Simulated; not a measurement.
# CuSe2O5: parallel and opposed starts

Does CuSe2O5 prefer parallel or opposed moments?

Method: PBEsol with U = 6 eV on Cu d; plane-wave spin-polarised DFT, collinear, default PAW files, self-consistent single point.

**What experiment says.**

“Magnetic order and low-energy excitations in the quasi-one-dimensional antiferromagnet CuSe2O5 with staggered fields” (2013, arxiv:1302.0719) reports for CuSe2O5, monoclinic, by single-crystal neutron diffraction (single crystal, about 10 mg, 6 K): moment (ordered moment per Cu2+) 0.52 ± 0.02 μB [ordered moment reduced well below 1 muB in a quasi-one-dimensional S=1/2 chain; a and c …].

### Step 1. The starting structure

It takes space group C2/c (No. 15, monoclinic). Conventional cell: a = 12.387 Å, b = 4.870 Å, c = 7.992 Å, α = 90.00°, β = 111.95°, γ = 90.00°. Nearest to Cu lie 4 O at 1.94 to 1.95 Å. Nearest to Se lie 3 O at 1.66 to 1.84 Å. Nearest to O lie 2 Se at 1.84 Å. Nearest to O lie 1 Se at 1.66 Å and 1 Cu at 1.94 Å. O has 1 Se at 1.67 Å and 1 Cu at 1.95 Å nearest. Farther neighbours and most contacts between anions are not listed.

### Step 2. Run 1 (ferro ++)

The first start has every moment pointing the same way.

Input file input.yaml:

```yaml
crystal:
  lattice:
    - [6.19345, -2.43495, 0.0]
    - [6.19345, 2.43495, 0.0]
    - [-2.9876642322, 0.0, 7.4122284993]
  atoms:
    - { symbol: Cu, position: [0.5, 0.5, 0.5], spin: 1.0 }
    - { symbol: Cu, position: [0.5, 0.5, 0.0], spin: 1.0 }
    - { symbol: Se, position: [0.0754, 0.2044, 0.82983] }
    - { symbol: Se, position: [0.7956, 0.9246, 0.67017] }
    - { symbol: Se, position: [0.9246, 0.7956, 0.17017] }
    - { symbol: Se, position: [0.2044, 0.0754, 0.32983] }
    - { symbol: O, position: [0.118, 0.882, 0.75] }
    - { symbol: O, position: [0.882, 0.118, 0.25] }
    - { symbol: O, position: [0.8503, 0.4009, 0.6593] }
    - { symbol: O, position: [0.5991, 0.1497, 0.8407] }
    - { symbol: O, position: [0.1497, 0.5991, 0.3407] }
    - { symbol: O, position: [0.4009, 0.8503, 0.1593] }
    - { symbol: O, position: [0.8537, 0.3987, 0.9874] }
    - { symbol: O, position: [0.6013, 0.1463, 0.5126] }
    - { symbol: O, position: [0.1463, 0.6013, 0.0126] }
    - { symbol: O, position: [0.3987, 0.8537, 0.4874] }
magnetization:
  spin_polarized: true
kpoints:
  mp_grid: { grid: [8, 8, 4] }
hamiltonian:
  xc: pbesol
  hubbard:
    sites: [{ species: Cu, l: d, u_eff: 6.0 }]
    projectors: ortho-atomic
scf:
  occupations: { method: fermi_dirac, width: 0.05 }
checkpoint:
  write: ground.run
  compress: false
  write_wavefunctions: false
  write_every: 100000
```

Command:

```sh
$ dft run input.yaml --threads 32 --pin off --max-ram 92160MiB --backend cuda --events-out ev --progress --plain --runs-dir out --max-vram 78GiB
```

Numbers of over 12 decimals in the logs are rounded to 6 here.

What it wrote:

```text
Engine: dft, aarch64-unknown-linux-gnu
Pseudopotentials: kind: paw
Pseudopotential: Cu, paw, valence charge 19, recommended cutoff 420 eV (normal), Cu.paw
Pseudopotential: Se, paw, valence charge 16, recommended cutoff 420 eV (normal), Se.paw
Pseudopotential: O, paw, valence charge 6, recommended cutoff 420 eV (normal), O.paw
Functional definition: PBEsol
  exchange = pbesol_x
  correlation = pbesol_c
[...]
Crystal: 16 atoms, lattice volume = 223.564 Å³
Basis set: ecut = 420 eV, 4361 PW (Γ)
Bands: 99, of which v1, the nominal top of the filled ones, is band 81 counted from 1 (80 counted from 0)
Symmetry: 4 space group operations
Space group: C2/c (ITA 15), of the structure as read, at distance tolerance 6.1e-5 Å
Magnetic group: BNS 15.85 (UNI 92), of the structure as read, at distance tolerance 6.1e-5 Å
k-points: 78 of 256
Non-local potential: Cu, projectors of the file, l = 0: 3, l = 1: 2, l = 2: 3, l = 3: 1
Non-local potential: Se, projectors of the file, l = 0: 2, l = 1: 2, l = 2: 3, l = 3: 1
Non-local potential: O, projectors of the file, l = 0: 2, l = 1: 2, l = 2: 1
PAW form: soft (Blöchl's): semilocal exchange-correlation on the pseudo side does not see the compensation charge
PAW frozen core: Cu, regenerated for the run's functional, and the local potential with it (the file was generated under x = pbe(κ = 0.804, μ = 0.219515), c = pbe(β = 0.066725))
PAW frozen core: Se, regenerated for the run's functional, and the local potential with it (the file was generated under x = pbe(κ = 0.804, μ = 0.219515), c = pbe(β = 0.066725))
PAW frozen core: O, regenerated for the run's functional, and the local potential with it (the file was generated under x = pbe(κ = 0.804, μ = 0.219515), c = pbe(β = 0.066725))
PAW one-centre angular grid: Cu, 590 points (default); XC on 64 Gauss nodes
PAW one-centre angular grid: Se, 590 points (default); XC on 64 Gauss nodes
PAW one-centre angular grid: O, 110 points (default); XC on 64 Gauss nodes
Initial density: superposition of atomic densities (chi_scale 0.1, normalization cell, long waves kept (reshape's long-wave potential 0.19 eV rms))
Starting moments: Σ|m| = 2 μB on 2 of 16 sites
Initial wavefunctions: pseudopotential atomic-orbital guess
[...]
Functional: x = pbesol(κ = 0.804, μ = 0.123457), c = pbesol(β = 0.046)
SCF iter   1: F=—  HF=-40476.852877 eV  |F-HF|=—  |Δ(HF+E_count)|=         —  Δρ=1.03e-1 (↑4.05e-2 ↓1.03e-1)  dr2=4.40e1  dr2_m=4.19e0  M=0.121 μB ∫|m|=0.169 μB  β_m=0.30  ethr=3.10e-3  ⟨swp⟩=5.8  Hψ=56451  notcnv=0  defer=108
preconditioner: auto → Kerker (q_TF=auto, 2.586 Å⁻¹)  [metal: Δε(μ)=0.011 eV  Ē_g=14.321 eV  σ=0.050 eV  W_gap=0.06  n_scr=62 (ndim 8)  ℏωp=25.6 eV  f_vac=0.104  D(μ)=3.59/eV (n_scr^D=20)]
spin=Collinear: Kerker preconditioning applied to the charge; magnetization (m = ρ↑ − ρ↓) channel mixes plain (no charge-response kernel on spin).
SCF iter   2: F=—  HF=-40469.824978 eV  |F-HF|=—  |Δ(HF+E_count)|=    7.03e0  Δρ=5.37e-2 (↑3.03e-2 ↓5.37e-2)  dr2=1.57e1  dr2_m=1.81e0  M=0.293 μB ∫|m|=0.340 μB  β_m=0.30  ethr=3.10e-3  ⟨swp⟩=2.6  Hψ=31751  notcnv=0  defer=1714
[...]
SCF iter  15: F=—  HF=-40466.937729 eV  |F-HF|=—  |Δ(HF+E_count)|=   2.73e-3  Δρ=6.06e-3 (↑5.23e-3 ↓6.06e-3)  dr2=2.39e-1  dr2_m=3.63e-4  M=2.000 μB ∫|m|=2.146 μB  β_m=0.30  ethr=4.43e-6  ⟨swp⟩=2.0  Hψ=26610  notcnv=0  defer=1614
Mixer restart at iter 15: flushing history
spin-set hold released at iteration 15 (site moments' squared step at or under half its running peak, from the soft ceiling on): the magnetisation degrees of freedom join the quasi-Newton model from the next iteration; the mixer history was flushed
SCF iter  16: F=—  HF=-40466.927714 eV  |F-HF|=—  |Δ(HF+E_count)|=   1.00e-2  Δρ=2.45e-3 (↑2.45e-3 ↓1.96e-3)  dr2=5.77e-2  dr2_m=1.37e-4  M=2.000 μB ∫|m|=2.144 μB  β_m=0.42  ethr=4.43e-6  ⟨swp⟩=2.2  Hψ=28774  notcnv=0  defer=1614
SCF iter  17: F=—  HF=-40466.930578 eV  |F-HF|=—  |Δ(HF+E_count)|=   2.86e-3  Δρ=2.32e-3 (↑1.45e-3 ↓2.32e-3)  dr2=4.43e-2  dr2_m=4.65e-4  M=2.000 μB ∫|m|=2.147 μB  β_m=0.48  ethr=4.43e-6  ⟨swp⟩=2.0  Hψ=28539  notcnv=0  defer=1602
SCF iter  18: F=—  HF=-40466.921549 eV  |F-HF|=—  |Δ(HF+E_count)|=   9.03e-3  Δρ=6.52e-4 (↑6.52e-4 ↓4.63e-4)  dr2=4.70e-3  dr2_m=8.17e-5  M=2.000 μB ∫|m|=2.148 μB  β_m=0.74  ethr=4.43e-6  ⟨swp⟩=2.0  Hψ=27600  notcnv=0  defer=1604
SCF iter  19: F=—  HF=-40466.922545 eV  |F-HF|=—  |Δ(HF+E_count)|=   9.97e-4  Δρ=6.73e-4 (↑2.47e-4 ↓6.73e-4)  dr2=1.29e-3  dr2_m=2.04e-4  M=2.000 μB ∫|m|=2.147 μB  β_m=0.87  ethr=2.90e-6  ⟨swp⟩=2.0  Hψ=25005  notcnv=0  defer=1604
SCF iter  20: F=—  HF=-40466.923026 eV  |F-HF|=—  |Δ(HF+E_count)|=   4.81e-4  Δρ=2.70e-4 (↑2.18e-4 ↓2.70e-4)  dr2=4.49e-4  dr2_m=2.51e-5  M=2.000 μB ∫|m|=2.148 μB  β_m=0.84  ethr=7.96e-7  ⟨swp⟩=2.0  Hψ=21602  notcnv=0  defer=1604
[...]
iter 27 met the thresholds in force, and the SCF goes on: an eigenvalue changes by 0.57 meV, over its tolerance of 0.50 meV (output.eigenvalues, Limitations)
SCF iter  27: F=-40466.922962 eV  HF=-40466.922962 eV  |F-HF|=7.71e-9  |Δ(HF+E_count)|=   6.83e-8  Δρ=1.77e-6 (↑1.21e-6 ↓1.77e-6)  dr2=3.75e-8  dr2_m=5.55e-10  M=2.000 μB ∫|m|=2.149 μB  β_m=0.85  ethr=6.17e-11  ⟨swp⟩=1.0  Hψ=42205  notcnv=0
SCF iter  28: F=-40466.922962 eV  HF=-40466.922962 eV  |F-HF|=2.55e-10  |Δ(HF+E_count)|=   4.17e-9  Δρ=1.34e-6 (↑6.45e-7 ↓1.34e-6)  dr2=8.63e-9  dr2_m=6.21e-10  M=2.000 μB ∫|m|=2.149 μB  ethr=2.32e-11  ⟨swp⟩=1.0  Hψ=35835  notcnv=0
SCF 1 converged in 28 iterations: F = -40466.922962 eV  dr2 = 8.63e-9
  greatest PAW one-centre occupation: 1.000 electrons in one spin orbital (limit 2), on the Cu atom at site 1 (counted from 0), in its partial waves of l = 0
SCF converged after 28 iterations
an eigenvalue changed by more than its tolerance at an iteration that met the thresholds in force, so the SCF went on 1 time: the last check found none over its tolerance
Magnetization: 2.0000 μB (82.0000 up, 80.0000 down)
Absolute magnetization: 2.1220 μB (∫|ρ↑−ρ↓|, with the PAW one-centre terms)
Spin contamination: 0.0032 ħ² per cell (⟨S²⟩ above its minimum at these occupations)
Per-site moments (μB) at R_I (Å): [(0.628481, 0.799626), (0.628481, 0.799626), (0.00653987, 0.685548), (0.00653987, 0.685548), (0.00653987, 0.685548), (0.00653987, 0.685548), (0.015945, 0.757622), (0.015945, 0.757622), (0.061478, 0.685548), (0.061478, 0.685548), (0.061478, 0.685548), (0.061478, 0.685548), (0.061362, 0.690286), (0.061362, 0.690286), (0.061362, 0.690286), (0.06136241151 [...]
Free energy (F): -40466.922962 eV
Harris-Foulkes:  -40466.922962 eV  (|F-HF|=2.55e-10)
Internal energy: -40466.922951 eV  (E = F + TS)
E sigma→0 (E₀):  -40466.922956 eV
Entropy (-TS):   -0.000011 eV (-0.001 meV/atom)
Fermi energy:    6.696434 eV
--- Per-component energies (eV) ---
  E_band       = -3034.028346
  E_kinetic    = 2800.313357
  E_local      = -26284.335921  (includes V_loc(G=0)·N_el)
  E_nonlocal   = -1067.573653
  E_hartree    = 11763.083087
  E_xc         = -1305.874864
  E_vxc        = -1539.713125  (∫ρ·V_xc dr)
  E_hubbard    = 1.791977  (on-site DFT+U / exact-exchange correction)
  E_vhub       = -52.535729  (the Hubbard potential's part of the band-sum identity)
  E_paw        = -12265.882093  (= ΣΔE_a)
  E_vpaw       = -416.370061  (= ΣTr[D̂ρ^β])
  E_aug_tail   = 0.023028  (compensation charges beyond the density's cutoff)
  E_ewald      = -14113.266954
  E_core_change = 4.799085  (= ΣΔE_core)
  E_smearing   = -0.000011  (= −TS)
  E_closure    = 0.000000  (closes the sum)
  Σ components = -40466.922962   (vs F -40466.922962, Δ=0.00e0)
Occupation matrices written to <dir>
```

Elapsed: 7.6 s, on 1 × NVIDIA GB200 with 32 threads of Arm Neoverse V2, shared host; peak memory 1.5 GiB; 93 s of CPU time.

Reading the cycles: dr2 is the Hartree energy of the density residual (eV), the measure of convergence; HF is the Harris–Foulkes estimate of the energy, which meets the free energy F at convergence.

Site moment by atom:

| atom | site moment (μB) |
| --- | --- |
| Cu1 | 0.628 |
| Cu2 | 0.628 |
| Se3 | 0.007 |
| Se4 | 0.007 |
| Se5 | 0.007 |
| Se6 | 0.007 |
| O7 | 0.016 |
| O8 | 0.016 |
| O9 | 0.061 |
| O10 | 0.061 |
| O11 | 0.061 |
| O12 | 0.061 |
| O13 | 0.061 |
| O14 | 0.061 |
| O15 | 0.061 |
| O16 | 0.061 |

The run ends ferromagnetic, with moments up to 0.628 μB.

### Step 3. Start 2: antiferro +−

Opposed moments come next; the k mesh has the same density, so that energies compare.

To compare like with like, the orbital state of the lowest run so far is carried over.

input.yaml, as its differences from that of step 2:

```diff
@@ -7,3 +7,3 @@
     - { symbol: Cu, position: [0.5, 0.5, 0.5], spin: 1.0 }
-    - { symbol: Cu, position: [0.5, 0.5, 0.0], spin: 1.0 }
+    - { symbol: Cu, position: [0.5, 0.5, 0.0], spin: -1.0 }
     - { symbol: Se, position: [0.0754, 0.2044, 0.82983] }
@@ -29,3 +29,34 @@
   hubbard:
-    sites: [{ species: Cu, l: d, u_eff: 6.0 }]
+    occupation_matrices:
+      a0_more:
+        matrix:
+          - [0.9946, -0.0013, 0.002, 0.0018, 0.0031]
+          - [-0.0013, 0.9929, 0.0041, 0.0017, -0.0014]
+          - [0.002, 0.0041, 0.9927, -0.0007, 0.0012]
+          - [0.0018, 0.0017, -0.0007, 0.9951, -0.0015]
+          - [0.0031, -0.0014, 0.0012, -0.0015, 0.9906]
+      a0_less:
+        matrix:
+          - [0.9275, 0.0779, -0.06, 0.0406, 0.1534]
+          - [0.0779, 0.8985, 0.0784, -0.0439, -0.1792]
+          - [-0.06, 0.0784, 0.9344, 0.0351, 0.1406]
+          - [0.0406, -0.0439, 0.0351, 0.9729, -0.088]
+          - [0.1534, -0.1792, 0.1406, -0.088, 0.6543]
+      a1_more:
+        matrix:
+          - [0.9946, -0.0013, -0.002, 0.0018, -0.0031]
+          - [-0.0013, 0.9929, -0.0041, 0.0017, 0.0014]
+          - [-0.002, -0.0041, 0.9927, 0.0007, 0.0012]
+          - [0.0018, 0.0017, 0.0007, 0.9951, 0.0015]
+          - [-0.0031, 0.0014, 0.0012, 0.0015, 0.9906]
+      a1_less:
+        matrix:
+          - [0.9275, 0.0779, 0.06, 0.0406, -0.1534]
+          - [0.0779, 0.8985, -0.0784, -0.0439, 0.1792]
+          - [0.06, -0.0784, 0.9344, -0.0351, 0.1406]
+          - [0.0406, -0.0439, -0.0351, 0.9729, 0.088]
+          - [-0.1534, 0.1792, 0.1406, 0.088, 0.6543]
+    sites:
+      - { site: 0, l: d, u_eff: 6.0, starting_ns: [{ spin: up, occupation_matrix: a0_more }, { spin: down, occupation_matrix: a0_less }] }
+      - { site: 1, l: d, u_eff: 6.0, starting_ns: [{ spin: up, occupation_matrix: a1_less }, { spin: down, occupation_matrix: a1_more }] }
     projectors: ortho-atomic
@@ -33,2 +64,3 @@
   occupations: { method: fermi_dirac, width: 0.05 }
+  lower_state_search: "off"
 checkpoint:
```

What it wrote:

```text
[...]
concurrent solve slots: 30 of 32 are kept, ahead of what memory takes: no pass of the eigensolver takes more rounds on 30
device memory: the entry about to start is reckoned to put 21.1 GiB on a device that reports 182.5 GiB free (of which the cap on the GPU budget leaves the run 78.0 GiB)
GPU FFT provider: cuFFT
GPU libraries: cuBLAS 13.8.1, cuFFT 12.4.0, cuSOLVER 12.3.2
GPU matrix products: emulated (plane waves: as basis.precision tells), large ones in fixed point in workspaces of 1.00 GiB
Crystal: 16 atoms, lattice volume = 223.564 Å³
Basis set: ecut = 420 eV, 4361 PW (Γ)
Bands: 99, of which v1, the nominal top of the filled ones, is band 81 counted from 1 (80 counted from 0)
Symmetry: 2 space group operations
[...]
k-points: 132 of 256
[...]
Starting moments: Σ|m| = 2 μB on 2 of 16 sites
Starting magnetic order: altermagnet, d-wave, bulk spin-momentum locking; spin-degenerate plane through Γ normal to [1 -1 0] of the run's lattice
[...]
GPU buffer pool allocated for 109350 grid points (all kernels)
GPU transforms: local potential and band sums: pruned to the plane-wave sphere, on 45×45×54
[...]
SCF iter   1: F=—  HF=-40475.334369 eV  |F-HF|=—  |Δ(HF+E_count)|=         —  Δρ=7.42e-2 (↑7.42e-2 ↓7.42e-2)  dr2=4.07e1  dr2_m=3.50e0  M=-0.000 μB ∫|m|=0.527 μB  β_m=0.30  ethr=3.10e-3  ⟨swp⟩=5.8  Hψ=95071  notcnv=0  defer=233
[...]
SCF iter   2: F=—  HF=-40469.283346 eV  |F-HF|=—  |Δ(HF+E_count)|=    6.05e0  Δρ=3.20e-2 (↑3.20e-2 ↓3.20e-2)  dr2=1.06e1  dr2_m=4.35e-1  M=-0.000 μB ∫|m|=1.477 μB  β_m=0.30  ethr=3.10e-3  ⟨swp⟩=2.5  Hψ=53592  notcnv=0  defer=2902
[...]
spin=Collinear: Resta preconditioning applied to the charge; magnetization (m = ρ↑ − ρ↓) channel mixes plain (no charge-response kernel on spin).
SCF iter   3: F=—  HF=-40467.333275 eV  |F-HF|=—  |Δ(HF+E_count)|=    1.95e0  Δρ=1.94e-2 (↑1.94e-2 ↓1.94e-2)  dr2=3.58e0  dr2_m=2.13e-1  M=-0.000 μB ∫|m|=1.543 μB  β_m=0.30  ethr=3.10e-3  ⟨swp⟩=2.2  Hψ=40820  notcnv=0  defer=2760
[...]
SCF iter   7: F=—  HF=-40466.936289 eV  |F-HF|=—  |Δ(HF+E_count)|=   5.39e-3  Δρ=1.24e-3 (↑1.24e-3 ↓1.24e-3)  dr2=3.89e-3  dr2_m=1.11e-3  M=0.000 μB ∫|m|=1.916 μB  β_m=0.30  ethr=6.56e-5  ⟨swp⟩=2.0  Hψ=35230  notcnv=0  defer=2724
[...]
spin-set hold released at iteration 7 (site moments contracting): the magnetisation degrees of freedom join the quasi-Newton model from the next iteration; the mixer history was flushed
SCF iter   8: F=—  HF=-40466.952583 eV  |F-HF|=—  |Δ(HF+E_count)|=   1.63e-2  Δρ=6.49e-4 (↑6.49e-4 ↓6.49e-4)  dr2=3.29e-3  dr2_m=3.46e-5  M=0.000 μB ∫|m|=1.928 μB  β_m=0.65  ethr=2.40e-6  ⟨swp⟩=2.0  Hψ=51370  notcnv=0  defer=2720
[...]
SCF iter  16: F=-40466.975867 eV  HF=-40466.975867 eV  |F-HF|=9.98e-9  |Δ(HF+E_count)|=   1.21e-7  Δρ=3.67e-6 (↑1.92e-6 ↓3.67e-6)  dr2=5.19e-8  dr2_m=3.76e-9  M=0.000 μB ∫|m|=1.954 μB  ethr=6.17e-11  ⟨swp⟩=3.0  Hψ=64816  notcnv=0
SCF 1 converged in 16 iterations: F = -40466.975867 eV  dr2 = 5.19e-8
[...]
SCF converged after 16 iterations
Magnetization: 0.0000 μB (81.0000 up, 81.0000 down)
Absolute magnetization: 1.9306 μB (∫|ρ↑−ρ↓|, with the PAW one-centre terms)
[...]
Per-site moments (μB) at R_I (Å): [(0.605098, 0.799626), (-0.605085, 0.799626), (1.9002898745317784e-5, 0.685548), (-1.9341908461134315e-5, 0.685548), (1.9002898745433312e-5, 0.685548), (-1.9341908461082907e-5, 0.685548), (-3.8818874944821135e-7, 0.757622), (-3.8818874949541755e-7, 0.757622), (0.051723, 0.685548), (-0.051725, 0.685548), (0.051723, 0.685548), (-0.051725, 0.685548), (-0.051672, 0.690286), (0.051671, 0.690286), (-0.051672, 0.690286), (0.051671, 0.690286)]
Free energy (F): -40466.975867 eV
[...]
Internal energy: -40466.975867 eV  (E = F + TS)
E sigma→0 (E₀):  -40466.975867 eV
Entropy (-TS):   -0.000000 eV (-0.000 meV/atom)
Fermi energy:    6.620921 eV
[...]
--- Specified on-site occupations, and those of the state reported ---
  electrons in the specified blocks: 18.7070 specified, 18.7426 found
  site 1 (l=d) ↑: largest change of an orbital's occupation 0.0212; electrons 4.3876 specified, 4.4076 found; spectral distance 0.0201
  site 0 (l=d) ↓: largest change of an orbital's occupation 0.0212; electrons 4.3876 specified, 4.4076 found; spectral distance 0.0201
[...]
Occupation matrices written to <dir>
```

Elapsed: 6.8 s, on 1 × NVIDIA GB200 with 32 threads; peak memory 1.9 GiB.

Site moment by atom:

| atom | site moment (μB) |
| --- | --- |
| Cu1 | 0.605 |
| Cu2 | -0.605 |
| Se3 | 0.000 |
| Se4 | 0.000 |
| Se5 | 0.000 |
| Se6 | 0.000 |
| O7 | 0.000 |
| O8 | 0.000 |
| O9 | 0.052 |
| O10 | -0.052 |
| O11 | 0.052 |
| O12 | -0.052 |
| O13 | -0.052 |
| O14 | 0.052 |
| O15 | -0.052 |
| O16 | 0.052 |

The run ends antiferromagnetic, with moments up to 0.605 μB, 3.31 meV an atom below the first run in free energy.

(Part 1 of 2 ends here.)

[Logs and program files are shortened in this print: banners, set-up blocks, solver, clock and traceback lines can be left out without a mark of their own.]

[Logs are printed without paths, hosts, clocks, repeated set-up lines and the standing remarks that a program may print on its own settings, such as how far it seeks lower states.]

[Hosts, paths, dates, database ids (printed as entryN), source tags and the programs' standing remarks are cut or masked in the printed files.]

[Where a cell is said to come from a database of computed structures, the database is the Materials Project.]
